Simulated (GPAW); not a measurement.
**Cr2HgS4: which magnetic order is lowest**

Does Cr2HgS4 prefer parallel or opposed moments, or none?

Calculated with GPAW 26.7.0; PBE with U = 3.5 eV on Cr d; plane waves with GPAW's PAW setups, scalar-relativistic.

Most raw output is cut from this account.

## (1) The structure

The structure is cubic, space group Fd-3m (No. 227). The conventional cell has a = 10.300 Å, b = 10.300 Å, c = 10.300 Å, α = 90.00°, β = 90.00°, γ = 90.00°. Nearest to Cr lie 6 S at 2.42 Å. Nearest to Hg lie 4 S at 2.51 Å. Nearest to S lie 3 Cr at 2.42 Å and 1 Hg at 2.51 Å. Farther neighbours and most contacts between anions are not listed.

The cell comes from a database of computed structures and need not be the stable phase.

## (2) Start 1: ferro ++++

Parallel moments need no larger cell; this start tests for a ferromagnetic state only. A Hubbard term is added for the open shell, at a value in common use.

order1.py reads:

```python
import json
import numpy as np
from ase import Atoms
from ase.parallel import paropen, parprint
from gpaw import GPAW

atoms = Atoms(['Cr', 'Cr', 'Cr', 'Cr', 'Hg', 'Hg', 'S', 'S', 'S', 'S', 'S', 'S', 'S', 'S'],
    cell=[[0.0, 5.15024556, 5.15024556],
         [5.15024556, 0.0, 5.15024556],
         [5.15024556, 5.15024556, 0.0]],
    scaled_positions=[[0.125, 0.125, 0.125],
         [0.625, 0.125, 0.125],
         [0.125, 0.125, 0.625],
         [0.125, 0.625, 0.125],
         [0.5, 0.5, 0.5],
         [0.75, 0.75, 0.75],
         [0.89092551, 0.32722347, 0.89092551],
         [0.35907449, 0.35907449, 0.92277653],
         [0.35907449, 0.35907449, 0.35907449],
         [0.92277653, 0.35907449, 0.35907449],
         [0.89092551, 0.89092551, 0.89092551],
         [0.32722347, 0.89092551, 0.89092551],
         [0.35907449, 0.92277653, 0.35907449],
         [0.89092551, 0.89092551, 0.32722347]],
    pbc=True,
    magmoms=[3.0, 3.0, 3.0, 3.0, 0.0, 0.0, 0.0, 0.0, 0.0, 0.0, 0.0, 0.0, 0.0, 0.0])
atoms.calc = GPAW(mode={'name': 'pw', 'ecut': 550},
    xc='PBE',
    kpts={'size': (6, 6, 6), 'gamma': True},
    occupations={'name': 'fermi-dirac', 'width': 0.1},
    convergence={'density': 1e-05, 'energy': 1e-05},
    maxiter=200,
    setups={'Cr': ':d,3.5'},
    txt='order1.txt')
e = atoms.get_potential_energy(force_consistent=True)
res = {'free_energy': e, 'energy_sigma0': atoms.get_potential_energy(), 'fermi_energy': atoms.calc.get_fermi_level()}
res['moments'] = atoms.get_magnetic_moments().tolist()
res['total'] = atoms.get_magnetic_moment()
parprint('site moments (muB):', np.round(res['moments'], 3))
parprint(f"total moment: {res['total']:.3f} muB")
parprint(f'free energy: {e:.6f} eV')
atoms.calc.write('order1.gpw')
with paropen('results.json', 'w') as f:
    json.dump(res, f)
```

Command:

```
OMP_NUM_THREADS=1 mpirun -n 4 gpaw python order1.py > order1.log
```

It took 2.7 min on 4 MPI ranks of Arm Neoverse V2, shared host; peak memory 1.8 GiB.

Spin moment in the augmentation sphere by atom:

```csv
atom,spin moment in the augmentation sphere (μB)
Cr1,3.06
Cr2,3.06
Cr3,3.06
Cr4,3.06
Hg5,0.00
Hg6,0.00
S7,-0.12
S8,-0.12
S9,-0.12
S10,-0.12
S11,-0.12
S12,-0.12
S13,-0.12
S14,-0.12
```

Numbers from this step:

* magnetization: 12.00 μB
* final state: ferromagnetic

After 17 cycles the largest moment stands at 3.06 μB.

## (3) Run 2 (antiferro ++--)

An opposed order shows whether the pairs that it reverses prefer unlike signs.

order2.py is the script of step 2 with these lines changed:

```diff
@@ -25,3 +25,3 @@
     pbc=True,
-    magmoms=[3.0, 3.0, 3.0, 3.0, 0.0, 0.0, 0.0, 0.0, 0.0, 0.0, 0.0, 0.0, 0.0, 0.0])
+    magmoms=[3.0, 3.0, -3.0, -3.0, 0.0, 0.0, 0.0, 0.0, 0.0, 0.0, 0.0, 0.0, 0.0, 0.0])
 atoms.calc = GPAW(mode={'name': 'pw', 'ecut': 550},
@@ -33,3 +33,3 @@
     setups={'Cr': ':d,3.5'},
-    txt='order1.txt')
+    txt='order2.txt')
 e = atoms.get_potential_energy(force_consistent=True)
@@ -41,3 +41,3 @@
 parprint(f'free energy: {e:.6f} eV')
-atoms.calc.write('order1.gpw')
+atoms.calc.write('order2.gpw')
 with paropen('results.json', 'w') as f:
```

Command:

```
OMP_NUM_THREADS=1 mpirun -n 4 gpaw python order2.py > order2.log
```

Elapsed: 7.1 min, on 4 MPI ranks; peak memory 2.3 GiB.

Spin moment in the augmentation sphere by atom:

```csv
atom,spin moment in the augmentation sphere (μB)
Cr1,3.01
Cr2,3.01
Cr3,-3.01
Cr4,-3.01
Hg5,0.00
Hg6,0.00
S7,-0.04
S8,-0.04
S9,0.04
S10,0.04
S11,0.04
S12,0.04
S13,-0.04
S14,-0.04
```

Read from the output:

```yaml
magnetization: 0 μB
final_state: antiferromagnetic
```

It lies 52.4 meV a seeded atom over the first start, and its largest moment is 3.01 μB against 3.06 μB.

## (4) Start 3: ferri +++-

Reversing part of the moments tests the sign of the couplings between them.

order3.py is the script of step 3 with these lines changed:

```diff
@@ -25,3 +25,3 @@
     pbc=True,
-    magmoms=[3.0, 3.0, -3.0, -3.0, 0.0, 0.0, 0.0, 0.0, 0.0, 0.0, 0.0, 0.0, 0.0, 0.0])
+    magmoms=[3.0, 3.0, 3.0, -3.0, 0.0, 0.0, 0.0, 0.0, 0.0, 0.0, 0.0, 0.0, 0.0, 0.0])
 atoms.calc = GPAW(mode={'name': 'pw', 'ecut': 550},
@@ -33,3 +33,3 @@
     setups={'Cr': ':d,3.5'},
-    txt='order2.txt')
+    txt='order3.txt')
 e = atoms.get_potential_energy(force_consistent=True)
@@ -41,3 +41,3 @@
 parprint(f'free energy: {e:.6f} eV')
-atoms.calc.write('order2.gpw')
+atoms.calc.write('order3.gpw')
 with paropen('results.json', 'w') as f:
```

Command:

```
OMP_NUM_THREADS=1 mpirun -n 4 gpaw python order3.py > order3.log
```

Run time: 5.5 min. Hardware: 4 MPI ranks; peak memory 2.1 GiB.

Spin moment in the augmentation sphere by atom:

```csv
atom,spin moment in the augmentation sphere (μB)
Cr1,3.03
Cr2,3.03
Cr3,3.03
Cr4,-2.98
Hg5,0.00
Hg6,0.00
S7,-0.11
S8,-0.04
S9,-0.04
S10,-0.04
S11,-0.04
S12,-0.04
S13,-0.11
S14,-0.04
```

Numbers from this step:

| Quantity | Value |
| --- | --- |
| magnetization | 6.000 μB |
| final state | ferrimagnetic |

It lies 39.3 meV a seeded atom over the first start, and its largest moment is 3.03 μB against 3.06 μB.

## (5) Start 4: no spin polarisation

A run without seeds gives the energy of the state without moments.

nospin.py is the script of step 4 with these lines changed:

```diff
@@ -24,4 +24,3 @@
          [0.89092551, 0.89092551, 0.32722347]],
-    pbc=True,
-    magmoms=[3.0, 3.0, 3.0, -3.0, 0.0, 0.0, 0.0, 0.0, 0.0, 0.0, 0.0, 0.0, 0.0, 0.0])
+    pbc=True)
 atoms.calc = GPAW(mode={'name': 'pw', 'ecut': 550},
@@ -33,11 +32,7 @@
     setups={'Cr': ':d,3.5'},
-    txt='order3.txt')
+    txt='nospin.txt')
 e = atoms.get_potential_energy(force_consistent=True)
 res = {'free_energy': e, 'energy_sigma0': atoms.get_potential_energy(), 'fermi_energy': atoms.calc.get_fermi_level()}
-res['moments'] = atoms.get_magnetic_moments().tolist()
-res['total'] = atoms.get_magnetic_moment()
-parprint('site moments (muB):', np.round(res['moments'], 3))
-parprint(f"total moment: {res['total']:.3f} muB")
 parprint(f'free energy: {e:.6f} eV')
-atoms.calc.write('order3.gpw')
+atoms.calc.write('nospin.gpw')
 with paropen('results.json', 'w') as f:
```

Command:

```
OMP_NUM_THREADS=1 mpirun -n 4 gpaw python nospin.py > nospin.log
```

It took 83 s on 4 MPI ranks; peak memory 1.4 GiB.

This step gave:

* final state: non-magnetic (no spin polarisation)

It lies 3355 meV a seeded atom over the first start.

## (6) Ranking

These are free energies at a smearing of 0.1 eV, so its entropy term is in the differences. They are divided by the number of seeded atoms, so that cells of unlike size compare.

Orders:

```csv
start,final state,typed order kept,energy over the lowest (meV a seeded atom),largest site moment (μB),net moment (μB a primitive cell),mesh matched,CPU time (s)
ferro ++++,ferromagnetic,yes,0,3.062,12,yes,653.2
antiferro ++--,antiferromagnetic,yes,52.44,3.007,0,yes,1715
ferri +++-,ferrimagnetic,yes,39.33,3.035,6,yes,1318
no spin polarisation,non-magnetic,-,3355,0,0,yes,333
```

## (7) What came out

```
lowest state found                      : ferromagnetic (typed ferro ++++)
largest site moment                     : 3.06 μB
next state                              : ferrimagnetic, 39.3 meV a seeded atom higher
run without spin seeds, over the lowest : 3355 meV a seeded atom
```

In words: The lowest state found is ferromagnetic, reached from the start ferro ++++, with moments up to 3.06 μB. The next state costs 39 meV a seeded atom. Under a U a spinless open shell is left with part-filled orbitals, which the U penalises, so its energy is no clean measure of what the moments gain. This is the lowest of 4 finished starts, no proof of the ground state.

[Logs and program files are shortened in this print: banners, set-up blocks, solver, clock and traceback lines can be left out without a mark of their own.]

[Logs are printed without paths, hosts, clocks, repeated set-up lines and the standing remarks that a program may print on its own settings, such as how far it seeks lower states.]

[Hosts, paths, dates, database ids (printed as entryN), source tags and the programs' standing remarks are cut or masked in the printed files.]

[Where a cell is said to come from a database of computed structures, the database is the Materials Project.]
